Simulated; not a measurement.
# O_i (void) in C (Fd-3m), charge 0

Wanted: the geometry of O_i (void) at charge 0 in C (Fd-3m), and the states that it brings. We take a cell of 128 host atoms with 1 O put in.

Program: an electronic-structure code. Level of theory: plane-wave PAW DFT, PBEsol; relaxation and single points of a defect supercell. Results are calculated unless marked as measured.

**1. The structure**

The cell holds 129 atoms: 128 C and 1 O. Cell: a = 10.052 Å, b = 10.052 Å, c = 10.052 Å, α = 60.0°, β = 60.0°, γ = 60.0°. It derives from C (space group Fd-3m). Nearest the centre at fractional (0.188, 0.688, 0.688): O129 at 0.00 Å, C61 at 1.54 Å, C55 at 1.54 Å, C31 at 1.54 Å, C63 at 1.54 Å, C54 at 1.78 Å, C56 at 1.78 Å, C62 at 1.78 Å.

The host's dielectric constants go in as inputs: 5.87 for the electrons alone, 5.87 with the ions, from a response run on this crystal (DFPT, PBEsol) at that run's own cell.

The cell's shortest repeat is 10.1 Å.

**2. Geometry, PBEsol**

Each atom starts 0.05 Å or so off its site in a random direction: a symmetric start keeps its symmetry, and would miss off-centre moves and Jahn–Teller distortions. Forces are taken at one point at (¼, ¼, ¼).

q0.relax/input.yaml reads:

```yaml
crystal:
  lattice:
    - [0.0, 1.77688093, 1.77688093]
    - [1.77688093, 0.0, 1.77688093]
    - [1.77688093, 1.77688093, 0.0]
  atoms:
    - { symbol: C, position: [0.0, 0.0, 0.0] }
    - { symbol: C, position: [0.25, 0.25, 0.25] }
  supercell: [4, 4, 4]
  defects: [{ interstitial: { symbol: O, position: [0.1875, 0.6875, 0.6875] } }]
basis:
  ecutwfc: 420
  xc_grid: 2
hamiltonian:
  xc: pbesol
  pseudopotentials: { kind: paw, paw: { folder: soft_1 }, xc_functional: pbe }
kpoints:
  mp_grid: { grid: [1, 1, 1], shift: [0.25, 0.25, 0.25] }
scf:
  occupations: { method: fixed }
  max_iter: 100
output:
  forces: true
  charged_corrections: { epsilon: 5.87, static_epsilon: 5.87 }
relax:
  f_tol: 0.02
  max_steps: 80
  random_displacement: { amplitude: 0.05, seed: 353 }
checkpoint:
  write: "../q0.relax.run"
  compress: false
  write_wavefunctions: true
  write_every: 100000
```

Command:

```
> dft run input.yaml --threads 4 --pin off --max-ram 7536MiB --backend cpu --events-out ev --progress --plain --runs-dir out
```

Numbers of over 12 decimals in the logs are rounded to 6 here.

The log of the run:

```text
[... repeated set-up lines and file paths are left out, and long positions are rounded to six places ...]
Engine: dft, aarch64-unknown-linux-gnu
Pseudopotentials: kind: paw
Pseudopotential: C, paw, valence charge 4, recommended cutoff 420 eV (normal), soft_1/C.paw
Pseudopotential: O, paw, valence charge 6, recommended cutoff 420 eV (normal), soft_1/O.paw
Functional definition: PBEsol
  exchange = pbesol_x
  correlation = pbesol_c
Crystal: 129 atoms, lattice volume = 718.100 Å³
Basis set: ecut = 420 eV, 14163 PW (Γ), exchange–correlation on 144×144×144 points (8 copies of the dense FFT grid, shifted against one another)
Bands: 388, of which v1, the nominal top of the filled ones, is band 259 counted from 1 (258 counted from 0)
Symmetry: 1 space group operations
k-points: 1
Non-local potential: C, projectors of the file, l = 0: 2, l = 1: 2, l = 2: 1
Non-local potential: O, projectors of the file, l = 0: 2, l = 1: 2, l = 2: 1
PAW form: soft (Blöchl's): semilocal exchange-correlation on the pseudo side does not see the compensation charge
PAW frozen core: C, regenerated for the run's functional, and the local potential with it (the file was generated under x = pbe(κ = 0.804, μ = 0.219515), c = pbe(β = 0.066725))
PAW frozen core: O, regenerated for the run's functional, and the local potential with it (the file was generated under x = pbe(κ = 0.804, μ = 0.219515), c = pbe(β = 0.066725))
PAW one-centre angular grid: C, 110 points (default); XC on 64 Gauss nodes
PAW one-centre angular grid: O, 110 points (default); XC on 64 Gauss nodes
Initial density: superposition of atomic densities (chi_scale 0.1, normalization cell, long waves kept (reshape's long-wave potential 0.43 eV rms))
Initial wavefunctions: pseudopotential atomic-orbital guess
Functional: x = pbesol(κ = 0.804, μ = 0.123457), c = pbesol(β = 0.046)
SCF iter   1: F=—  HF=-32142.295432 eV  |F-HF|=—  |Δ(HF+E_count)|=         —  Δρ=1.45e-1  dr2=1.25e2  ethr=3.10e-3  ⟨swp⟩=4.0  Hψ=1314  notcnv=0  defer=125
preconditioner: auto → Resta (q_TF=auto, 2.584 Å⁻¹)  ε∞=4.4  [insulator: Δε(μ)=0.192 eV  Ē_g=17.212 eV  n_scr=180 (ndim 8)  ℏωp=31.5 eV  f_vac=0.000  ε∞_Penn≈4.4]
SCF iter   2: F=—  HF=-32111.835441 eV  |F-HF|=—  |Δ(HF+E_count)|=    3.05e1  Δρ=8.40e-2  dr2=3.43e1  ethr=3.10e-3  ⟨swp⟩=4.0  Hψ=671  notcnv=0  defer=124
SCF iter   3: F=—  HF=-32103.047707 eV  |F-HF|=—  |Δ(HF+E_count)|=    8.79e0  Δρ=5.24e-2  dr2=1.70e1  ethr=3.10e-3  ⟨swp⟩=4.0  Hψ=672  notcnv=0  defer=125
SCF iter   4: F=—  HF=-32099.503075 eV  |F-HF|=—  |Δ(HF+E_count)|=    3.54e0  Δρ=2.06e-2  dr2=1.15e0  ethr=3.10e-3  ⟨swp⟩=5.0  Hψ=666  notcnv=0  defer=123
SCF iter   5: F=—  HF=-32099.794481 eV  |F-HF|=—  |Δ(HF+E_count)|=   2.91e-1  Δρ=2.51e-2  dr2=1.97e0  ethr=2.22e-4  ⟨swp⟩=3.0  Hψ=660  notcnv=0  defer=127
SCF iter   6: F=—  HF=-32099.500870 eV  |F-HF|=—  |Δ(HF+E_count)|=   2.94e-1  Δρ=1.82e-2  dr2=8.95e-1  ethr=2.22e-4  ⟨swp⟩=3.0  Hψ=530  notcnv=0  defer=127
SCF iter   7: F=—  HF=-32099.431629 eV  |F-HF|=—  |Δ(HF+E_count)|=   6.92e-2  Δρ=1.87e-2  dr2=9.59e-1  ethr=1.73e-4  ⟨swp⟩=2.0  Hψ=397  notcnv=0  defer=127
SCF iter   8: F=—  HF=-32099.456742 eV  |F-HF|=—  |Δ(HF+E_count)|=   2.51e-2  Δρ=1.35e-2  dr2=4.96e-1  ethr=1.73e-4  ⟨swp⟩=2.0  Hψ=268  notcnv=0  defer=121
SCF iter   9: F=—  HF=-32099.443244 eV  |F-HF|=—  |Δ(HF+E_count)|=   1.35e-2  Δρ=1.30e-2  dr2=4.54e-1  ethr=9.57e-5  ⟨swp⟩=1.0  Hψ=267  notcnv=0  defer=121
SCF iter  10: F=—  HF=-32099.415725 eV  |F-HF|=—  |Δ(HF+E_count)|=   2.75e-2  Δρ=1.08e-2  dr2=3.20e-1  ethr=8.77e-5  ⟨swp⟩=2.0  Hψ=268  notcnv=0  defer=121
SCF iter  11: F=—  HF=-32099.433494 eV  |F-HF|=—  |Δ(HF+E_count)|=   1.78e-2  Δρ=1.48e-2  dr2=5.83e-1  ethr=6.18e-5  ⟨swp⟩=2.0  Hψ=268  notcnv=0  defer=121
SCF iter  12: F=—  HF=-32099.421788 eV  |F-HF|=—  |Δ(HF+E_count)|=   1.17e-2  Δρ=1.37e-2  dr2=4.93e-1  ethr=6.18e-5  ⟨swp⟩=1.0  Hψ=267  notcnv=0  defer=121
SCF iter  13: F=—  HF=-32099.411251 eV  |F-HF|=—  |Δ(HF+E_count)|=   1.05e-2  Δρ=8.02e-3  dr2=1.74e-1  ethr=6.18e-5  ⟨swp⟩=1.0  Hψ=267  notcnv=0  defer=121
SCF iter  14: F=—  HF=-32099.425718 eV  |F-HF|=—  |Δ(HF+E_count)|=   1.45e-2  Δρ=1.72e-2  dr2=8.02e-1  ethr=3.35e-5  ⟨swp⟩=2.0  Hψ=268  notcnv=0  defer=121  recentre
SCF iter  15: F=—  HF=-32099.408687 eV  |F-HF|=—  |Δ(HF+E_count)|=   1.70e-2  Δρ=4.85e-3  dr2=6.28e-2  ethr=3.35e-5  ⟨swp⟩=1.0  Hψ=267  notcnv=0  defer=121
SCF iter  16: F=—  HF=-32099.408859 eV  |F-HF|=—  |Δ(HF+E_count)|=   1.72e-4  Δρ=9.75e-3  dr2=2.55e-1  ethr=1.21e-5  ⟨swp⟩=1.0  Hψ=267  notcnv=0  defer=121  recentre
SCF iter  17: F=—  HF=-32099.408685 eV  |F-HF|=—  |Δ(HF+E_count)|=   1.73e-4  Δρ=5.90e-3  dr2=9.00e-2  ethr=1.21e-5  ⟨swp⟩=1.0  Hψ=267  notcnv=0  defer=121
SCF iter  18: F=—  HF=-32099.408218 eV  |F-HF|=—  |Δ(HF+E_count)|=   4.67e-4  Δρ=1.94e-3  dr2=1.01e-2  ethr=1.21e-5  ⟨swp⟩=1.0  Hψ=267  notcnv=0  defer=121
SCF iter  19: F=—  HF=-32099.408717 eV  |F-HF|=—  |Δ(HF+E_count)|=   4.99e-4  Δρ=4.13e-3  dr2=4.49e-2  ethr=1.95e-6  ⟨swp⟩=1.0  Hψ=267  notcnv=0  defer=121  recentre
SCF iter  20: F=—  HF=-32099.408785 eV  |F-HF|=—  |Δ(HF+E_count)|=   6.86e-5  Δρ=3.00e-3  dr2=2.58e-2  ethr=1.95e-6  ⟨swp⟩=1.0  Hψ=267  notcnv=0  defer=121
SCF iter  21: F=—  HF=-32099.408716 eV  |F-HF|=—  |Δ(HF+E_count)|=   6.91e-5  Δρ=6.59e-3  dr2=1.18e-1  ethr=1.95e-6  ⟨swp⟩=1.0  Hψ=267  notcnv=0  defer=121  recentre
SCF iter  22: F=—  HF=-32099.409363 eV  |F-HF|=—  |Δ(HF+E_count)|=   6.47e-4  Δρ=6.89e-3  dr2=1.27e-1  ethr=1.95e-6  ⟨swp⟩=1.0  Hψ=267  notcnv=0  defer=121
SCF iter  23: F=—  HF=-32099.408248 eV  |F-HF|=—  |Δ(HF+E_count)|=   1.12e-3  Δρ=3.58e-3  dr2=3.43e-2  ethr=1.95e-6  ⟨swp⟩=1.0  Hψ=267  notcnv=0  defer=121
SCF iter  24: F=—  HF=-32099.407789 eV  |F-HF|=—  |Δ(HF+E_count)|=   4.59e-4  Δρ=1.06e-3  dr2=3.21e-3  ethr=1.95e-6  ⟨swp⟩=1.0  Hψ=267  notcnv=0  defer=121
SCF iter  25: F=—  HF=-32099.406834 eV  |F-HF|=—  |Δ(HF+E_count)|=   9.56e-4  Δρ=1.87e-3  dr2=9.23e-3  ethr=6.20e-7  ⟨swp⟩=1.0  Hψ=388  notcnv=0  defer=121
SCF iter  26: F=—  HF=-32099.406868 eV  |F-HF|=—  |Δ(HF+E_count)|=   3.45e-5  Δρ=4.90e-3  dr2=6.48e-2  ethr=6.20e-7  ⟨swp⟩=1.0  Hψ=267  notcnv=0  defer=121  recentre
SCF iter  27: F=—  HF=-32099.406802 eV  |F-HF|=—  |Δ(HF+E_count)|=   6.62e-5  Δρ=3.10e-3  dr2=2.60e-2  ethr=6.20e-7  ⟨swp⟩=1.0  Hψ=267  notcnv=0  defer=121
SCF iter  28: F=—  HF=-32099.406805 eV  |F-HF|=—  |Δ(HF+E_count)|=   2.94e-6  Δρ=2.80e-3  dr2=2.10e-2  ethr=6.20e-7  ⟨swp⟩=1.0  Hψ=267  notcnv=0  defer=121
SCF iter  29: F=—  HF=-32099.406755 eV  |F-HF|=—  |Δ(HF+E_count)|=   4.93e-5  Δρ=1.62e-4  dr2=6.45e-5  ethr=6.20e-7  ⟨swp⟩=1.0  Hψ=267  notcnv=0  defer=121
[...]
relax step   7: F+E_penalty+E_count = -32117.49452824 eV  Δ(F+E_penalty+E_count) = -3.472e0 eV  max|allowed force component| = 7.955e0 eV/Å  Δτ_max = 0.1971 Å  (5 SCF iters, dr2 threshold 1.00e-4 eV, accepted)
relax step   8: F+E_penalty+E_count = -32119.76401820 eV  Δ(F+E_penalty+E_count) = -2.269e0 eV  max|allowed force component| = 5.852e0 eV/Å  Δτ_max = 0.1915 Å  (5 SCF iters, dr2 threshold 1.00e-4 eV, accepted)
relax step   9: F+E_penalty+E_count = -32120.34627306 eV  Δ(F+E_penalty+E_count) = -5.823e-1 eV  max|allowed force component| = 2.660e0 eV/Å  Δτ_max = 0.2000 Å  (5 SCF iters, dr2 threshold 1.00e-4 eV, accepted)
relax step  10: F+E_penalty+E_count = -32120.66819680 eV  Δ(F+E_penalty+E_count) = -3.219e-1 eV  max|allowed force component| = 2.068e0 eV/Å  Δτ_max = 0.1113 Å  (5 SCF iters, dr2 threshold 1.00e-4 eV, accepted)
relax step  11: F+E_penalty+E_count = -32120.74639241 eV  Δ(F+E_penalty+E_count) = -7.820e-2 eV  max|allowed force component| = 8.352e-1 eV/Å  Δτ_max = 0.0495 Å  (5 SCF iters, dr2 threshold 1.00e-4 eV, accepted)
relax step  12: F+E_penalty+E_count = -32120.75126922 eV  Δ(F+E_penalty+E_count) = -4.877e-3 eV  max|allowed force component| = 4.826e-1 eV/Å  Δτ_max = 0.1122 Å  (5 SCF iters, dr2 threshold 1.00e-4 eV, accepted)
relax step  13: F+E_penalty+E_count = -32120.76159431 eV  Δ(F+E_penalty+E_count) = -1.033e-2 eV  max|allowed force component| = 1.523e-1 eV/Å  Δτ_max = 0.2000 Å  (5 SCF iters, dr2 threshold 3.80e-5 eV, accepted)
relax step  14: F+E_penalty+E_count = -32120.55207397 eV  Δ(F+E_penalty+E_count) = +2.095e-1 eV  max|allowed force component| = 5.863e-1 eV/Å  Δτ_max = 0.2000 Å  (6 SCF iters, dr2 threshold 2.31e-6 eV, rejected (line search))
relax step  15: F+E_penalty+E_count = -32120.75310317 eV  Δ(F+E_penalty+E_count) = +8.491e-3 eV  max|allowed force component| = 2.873e-1 eV/Å  Δτ_max = 0.1000 Å  (7 SCF iters, rejected (line search))
relax step  16: F+E_penalty+E_count = -32120.76578701 eV  Δ(F+E_penalty+E_count) = -4.193e-3 eV  max|allowed force component| = 2.869e-1 eV/Å  Δτ_max = 0.0488 Å  (6 SCF iters, accepted)
relax step  17: F+E_penalty+E_count = -32120.76303145 eV  Δ(F+E_penalty+E_count) = +2.756e-3 eV  max|allowed force component| = 6.787e-1 eV/Å  Δτ_max = 0.0960 Å  (5 SCF iters, dr2 threshold 8.20e-6 eV, rejected (line search))
relax step  18: F+E_penalty+E_count = -32120.77021542 eV  Δ(F+E_penalty+E_count) = -4.428e-3 eV  max|allowed force component| = 1.139e-1 eV/Å  Δτ_max = 0.0480 Å  (6 SCF iters, accepted)
relax step  19: F+E_penalty+E_count = -32120.77506029 eV  Δ(F+E_penalty+E_count) = -4.845e-3 eV  max|allowed force component| = 1.567e-1 eV/Å  Δτ_max = 0.0500 Å  (5 SCF iters, dr2 threshold 2.05e-6 eV, accepted)
relax step  20: F+E_penalty+E_count = -32120.78406822 eV  Δ(F+E_penalty+E_count) = -9.008e-3 eV  max|allowed force component| = 1.217e-1 eV/Å  Δτ_max = 0.0750 Å  (5 SCF iters, dr2 threshold 3.87e-6 eV, accepted)
relax step  21: F+E_penalty+E_count = -32120.78590205 eV  Δ(F+E_penalty+E_count) = -1.834e-3 eV  max|allowed force component| = 4.837e-2 eV/Å  Δτ_max = 0.0412 Å  (4 SCF iters, dr2 threshold 8.92e-6 eV, accepted)
relax step  22: F+E_penalty+E_count = -32120.78590972 eV  Δ(F+E_penalty+E_count) = -7.665e-6 eV  max|allowed force component| = 2.882e-2 eV/Å  Δτ_max = 0.0047 Å  (4 SCF iters, accepted)
relax step  23: F+E_penalty+E_count = -32120.78605687 eV  Δ(F+E_penalty+E_count) = -1.472e-4 eV  max|allowed force component| = 5.236e-2 eV/Å  Δτ_max = 0.0016 Å  (4 SCF iters, accepted)
relax step  24: F+E_penalty+E_count = -32120.78590426 eV  Δ(F+E_penalty+E_count) = +1.526e-4 eV  max|allowed force component| = 7.807e-2 eV/Å  Δτ_max = 0.0037 Å  (4 SCF iters, dr2 threshold 9.73e-7 eV, rejected (line search))
SCF iter   1: F=—  HF=-32120.786856 eV  |F-HF|=—  |Δ(HF+E_count)|=         —  Δρ=1.77e-4  dr2=1.15e-4  ethr=2.48e-7  ⟨swp⟩=5.0  Hψ=744  notcnv=0  defer=127
SCF iter   2: F=—  HF=-32120.786835 eV  |F-HF|=—  |Δ(HF+E_count)|=   2.08e-5  Δρ=7.46e-5  dr2=1.79e-5  ethr=2.22e-8  ⟨swp⟩=2.0  Hψ=655  notcnv=0  defer=120
SCF iter   3: F=—  HF=-32120.786113 eV  |F-HF|=—  |Δ(HF+E_count)|=   7.22e-4  Δρ=2.14e-5  dr2=1.47e-6  ethr=3.46e-9  ⟨swp⟩=2.0  Hψ=525  notcnv=0  defer=120
SCF iter   4: F=-32120.786113 eV  HF=-32120.786113 eV  |F-HF|=1.34e-8  |Δ(HF+E_count)|=   4.27e-7  Δρ=3.05e-6  dr2=4.93e-8  ethr=1.93e-11  ⟨swp⟩=3.0  Hψ=1284  notcnv=0
SCF 25 converged in 4 iterations: F = -32120.786113 eV  dr2 = 4.93e-8
relax step  25: F+E_penalty+E_count = -32120.78611255 eV  Δ(F+E_penalty+E_count) = -5.568e-5 eV  max|allowed force component| = 1.079e-2 eV/Å  Δτ_max = 0.0018 Å  (4 SCF iters, accepted)
NSCF: frozen V_eff on 1 k-points
the band table was solved once a step of the walk had ended and its energy, with any forces and stress, was formed, with the checks that follow a solve (1819 applications of the Hamiltonian). They found nothing against the state; [...]
SCF converged after 4 iterations
Free energy (F): -32120.786113 eV
Harris-Foulkes:  -32120.786113 eV  (|F-HF|=1.34e-8)
Internal energy: -32120.786113 eV  (E = F + TS)
E sigma→0 (E₀):  -32120.786113 eV
Fermi energy:    13.419801 eV
--- Per-component energies (eV) ---
  E_band       = 2342.128420
  E_kinetic    = 11747.730055
  E_local      = -7388.757809  (includes V_loc(G=0)·N_el)
  E_nonlocal   = 3000.970820
  E_hartree    = 1832.211284
  E_xc         = -6155.669629
  E_vxc        = -7630.196154  (∫ρ·V_xc dr)
  E_paw        = -12462.403029  (= ΣΔE_a)
  E_vpaw       = -1052.046180  (= ΣTr[D̂ρ^β])
  E_aug_tail   = 0.003456  (compensation charges beyond the density's cutoff)
  E_ewald      = -22697.607411
  E_core_change = 2.736150  (= ΣΔE_core)
  E_smearing   = -0.000000  (= −TS)
  E_closure    = -0.000000  (closes the sum)
  Σ components = -32120.786113   (vs F -32120.786113, Δ=0.00e0)
--- Forces (eV/Å), atoms counted from 1 ---
  atom   1  C      0.00158458     0.00119352     0.00645527
  atom   2  C     -0.00101535     0.00081573    -0.00929641
  [... 27 atoms left out ...]
  atom  30  C      0.00155941    -0.00543286    -0.00471792
  atom  31  C      0.00167495    -0.00961877     0.00547390
  atom  32  C     -0.00610117     0.00133741    -0.00219135
  [... 21 atoms left out ...]
  atom  54  C     -0.00145036     0.00067157    -0.00287604
  atom  55  C      0.00166655    -0.00035695     0.00458179
  atom  56  C     -0.00300666    -0.00382656    -0.00135332
  [... 4 atoms left out ...]
  atom  61  C      0.00215774     0.00519096     0.00105907
  atom  62  C     -0.00602523    -0.00098982    -0.00136451
  atom  63  C      0.00378368     0.00204087     0.00151907
  [... 65 atoms left out ...]
  atom 129  O      0.00013010     0.00095427     0.00286183
  max |Σ_I F_I| component: 9.58e-5 eV/Å
--- Band table (eV) ---
  k-point 0: bands = ["-11.4700", "-7.8944", "-7.0826", "-6.7431", [... 380 left out ...] "24.5645", "24.5813", "24.5957", "24.6248"]
--- Relaxed structure (25 steps of the walk, 21 accepted, 0 SCFs on fresh bases) ---
  F+E_penalty+E_count = -32120.78611255 eV   max|allowed force component| = 1.079e-2 eV/Å
  atoms:
    - { symbol: C, position: [0.000518, -0.000490, 0.000289] }
    - { symbol: C, position: [0.063512, 0.063136, 0.060695] }
    [... 27 atoms left out ...]
    - { symbol: C, position: [0.078877, 0.829561, 0.513489] }
    - { symbol: C, position: [-0.016896, 0.733754, 0.800350] }
    - { symbol: C, position: [0.057173, 0.810321, 0.830093] }
    [... 21 atoms left out ...]
    - { symbol: C, position: [0.313211, 0.564726, 0.559432] }
    - { symbol: C, position: [0.247935, 0.499426, 0.754377] }
    - { symbol: C, position: [0.311395, 0.561973, 0.814436] }
    [... 4 atoms left out ...]
    - { symbol: C, position: [0.264892, 0.756167, 0.475026] }
    - { symbol: C, position: [0.312000, 0.813743, 0.559003] }
    - { symbol: C, position: [0.246723, 0.748857, 0.751515] }
    [... 65 atoms left out ...]
    - { symbol: O, position: [0.078226, 0.734360, 0.656917] }
```

The job ended after 6.1 min (4 threads of Arm Neoverse V1, shared host; peak memory 1.9 GiB).

Relaxation path (22 of 25):

| step | energy less that of the first step (eV) | largest force component (eV/Å) |
| --- | --- | --- |
| 1 | 0.0000 | 6.4917 |
| 2 | -7.9685 | 3.3572 |
| 3 | -9.8894 | 1.8389 |
| 4 | -10.5627 | 4.1023 |
| 6 | -14.6158 | 11.0611 |
| 7 | -18.0878 | 7.9550 |
| 8 | -20.3573 | 5.8522 |
| 9 | -20.9395 | 2.6599 |
| 10 | -21.2614 | 2.0677 |
| 11 | -21.3396 | 0.8352 |
| 12 | -21.3445 | 0.4826 |
| 14 | -21.1453 | 0.5863 |
| 15 | -21.3464 | 0.2873 |
| 16 | -21.3590 | 0.2869 |
| 17 | -21.3563 | 0.6787 |
| 18 | -21.3635 | 0.1139 |
| 19 | -21.3683 | 0.1567 |
| 20 | -21.3773 | 0.1217 |
| 22 | -21.3792 | 0.0288 |
| 23 | -21.3793 | 0.0524 |
| 24 | -21.3792 | 0.0781 |
| 25 | -21.3794 | 0.0108 |

Relaxation steps 14, 15, 17, 24 were tried and not accepted.

The atoms that moved most (Å, from the sites as typed, ahead of the random displacement, the mean shift of all atoms taken out):

| atom | dx | dy | dz | length |
| --- | --- | --- | --- | --- |
| O129 | 0.114 | -0.996 | -0.441 | 1.095 |
| C31 | 0.240 | 0.236 | -0.233 | 0.410 |
| C30 | -0.229 | -0.233 | 0.240 | 0.406 |
| C24 | 0.080 | 0.143 | -0.145 | 0.219 |
| C61 | -0.136 | -0.073 | 0.152 | 0.216 |
| C32 | 0.108 | 0.086 | -0.051 | 0.147 |
| C29 | -0.079 | -0.101 | 0.058 | 0.140 |
| C17 | 0.032 | 0.098 | -0.090 | 0.137 |

The largest force component ends at 0.0108 eV/Å, within the tolerance of 0.02 eV/Å. The energy fell by 21.38 eV, counted from the randomly displaced start.

Neighbours of O129 at the end:

| atom | distance (Å) |
| --- | --- |
| C31 | 1.269 |
| C30 | 1.269 |
| C24 | 1.868 |
| C61 | 1.868 |
| C29 | 2.111 |
| C32 | 2.111 |
| C54 | 2.185 |
| C55 | 2.185 |

Among the bonds that opened: C30–C31 1.54 to 2.35 Å.

Among the atoms that came to bonding distance: C30–O129 1.27 Å (from 1.78).

[end of part 1 of 2]

[Logs are printed without paths, hosts, clocks, repeated set-up lines and the standing remarks that a program may print on its own settings, such as how far it seeks lower states.]

[Hosts, paths, dates, database ids (printed as entryN), source tags and the programs' standing remarks are cut or masked in the printed files.]

[A defect's name tells the site on which it was built; relaxed atoms can leave that site.]

[For some hosts the program warned that the k-mesh of the response run may be too coarse for force constants and the static dielectric constant; such warnings are not shown here.]
